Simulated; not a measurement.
# YS (Fm-3m): heat capacity C_V against temperature, fitted and tested on a withheld row

System: YS (Fm-3m), 1 Y and 1 S in the cell. Cell as run: a = 3.860, b = 3.860, c = 3.860 Å, angles 60.0, 60.0, 60.0°, 2 atoms. From the study “YS (Fm-3m): phonons and vibrational spectra”.

Method: DFT PBEsol, scalar-relativistic, plane waves, PAW. Settings shared by all rows: cutoff 420 eV, 16×16×16 k-mesh, 4×4×4 q-mesh, Methfessel-Paxton occupations, smearing width 0.2 eV. The phonon runs are without spin polarisation, although the cell has an odd electron count. These are harmonic frequencies at zero temperature: anharmonic shifts, linewidths and thermal expansion are left out.

Harmonic thermodynamic functions per atom, from the density of states. Interpolated from a 4×4×4 q mesh.

Results; the value marked ? is withheld:

```
temperature (K)  heat capacity C_V (J/mol-atom/K)
              0                              0.00
             50                              5.92
            100                             13.50
            200                             20.57
            300                             22.80
            400                             23.69
            500                             24.13
            600                             24.37
            700                             24.52
            800                             24.62
            900                             24.68
           1000                                 ?
```

Q: Fit the rows given and predict the heat capacity C_V at temperature = 1000 K.

**Law.** At high temperature the harmonic heat capacity approaches 3R as C_V = 3R (1 − Θ²/20T² + b/T⁴), a parabola in 1/T², with Θ the second-moment Debye temperature. Only rows above 0.85 × 3R are used. In symbols, C_V = c0 + c1 w + c2 w², w = 10⁴/T², with heat capacity C_V in J/mol-atom/K.

**Fit.** Least squares on 7 rows gives c0 = 24.9389, c1 = -20.8522 and c2 = 14.3879.

| temperature (K) | w | computed | fit | computed − fit |
| --- | --- | --- | --- | --- |
| 300 | 0.11111 | 22.80 | 22.800 | 0.000 |
| 400 | 0.0625 | 23.69 | 23.692 | -0.002 |
| 500 | 0.04 | 24.13 | 24.128 | 0.002 |
| 600 | 0.027778 | 24.37 | 24.371 | -0.001 |
| 700 | 0.020408 | 24.52 | 24.519 | 0.001 |
| 800 | 0.015625 | 24.62 | 24.617 | 0.003 |
| 900 | 0.012346 | 24.68 | 24.684 | -0.004 |

The intercept, 24.94, stands against 3R = 24.94 J/(mol K). From the linear term, Θ = √(−20 × 10⁴ c1 / c0) = 409 K.

**Prediction.** At temperature = 1000 K, w = 0.01, so the law predicts 24.732 J/mol-atom/K. The computed value is 24.73 J/mol-atom/K, within one unit of its last digit of the prediction. The row lies beyond the fitted rows, so this is an extrapolation. The miss is of the size of the rounding of the printed values.

Measured cost: 5.5 min on 4 threads of Arm Neoverse V2, shared host (DFPT phonons, PBEsol, YS, 2 atoms, k-mesh 16×16×16, cutoff 420 eV, q-mesh 4×4×4).

[Logs are printed without paths, hosts, clocks, repeated set-up lines and the standing remarks that a program may print on its own settings, such as how far it seeks lower states.]

[Hosts, paths, dates, database ids (printed as entryN), source tags and the programs' standing remarks are cut or masked in the printed files.]
